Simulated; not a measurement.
V2O5 (Pmmn), computed twice by G0W0.

```
V O
1.0
     3.56400    0.00000    0.00000
     0.00000   11.51200    0.00000
     0.00000    0.00000    4.36800
V O
4 10
Direct
  0.00000 0.85118 0.10830
  0.00000 0.14882 0.10830
  0.50000 0.35118 0.89170
  0.50000 0.64882 0.89170
  0.00000 0.85430 0.46900
  0.00000 0.14570 0.46900
  0.50000 0.35430 0.53100
  0.50000 0.64570 0.53100
  0.00000 0.68110 0.99700
  0.00000 0.31890 0.99700
  0.50000 0.18110 0.00300
  0.50000 0.81890 0.00300
  0.00000 0.00000 0.99900
  0.50000 0.50000 0.00100
```

The cell and positions come from the Crystallography Open Database and are kept as given unless a step says otherwise. PAW set soft_2, made with PBE.

The first (start LDA, 4×2×4 mesh, 456 empty bands, screening to 108 eV; 1 × NVIDIA H100 80GB HBM3 (shared by 6 runs) with 3 threads of AMD EPYC 7R13 (Zen 3), shared host) gave, on its mesh: starting gap 1.73 eV, G0W0 gap 3.53 eV, RPA ε∞ (mean) 5.44, 53 s.

The second gave: starting gap 1.73 eV, G0W0 gap 3.52 eV, RPA ε∞ (mean) 5.52, 24 s.

**Question.** What was changed in the input? Choose among start, files, mesh, bands and cutoff, frequency model or another key.

Changed: mesh from 4×2×4 to 4×2×2. The starting gap stayed, which rules out the functional and points to the GW step. Other changes could give like numbers; this is the one that was made.

Limits: not at the basis limit; no spin polarisation; d states lean on the start; coarse k mesh.

[Paths, hosts, dates, memory and timing lines, banners, echoed tables and standing remarks are left out of the program output.]

[Logs are printed without paths, hosts, clocks, repeated set-up lines and the standing remarks that a program may print on its own settings, such as how far it seeks lower states.]

[Runs of the session that timed out or met a known fault of the program may be left out.]

[Cells called generated may have been cut or substituted from an entry of the Crystallography Open Database or the Materials Project.]

[Hosts, paths, dates, database ids (printed as entryN), source tags and the programs' standing remarks are cut or masked in the printed files.]
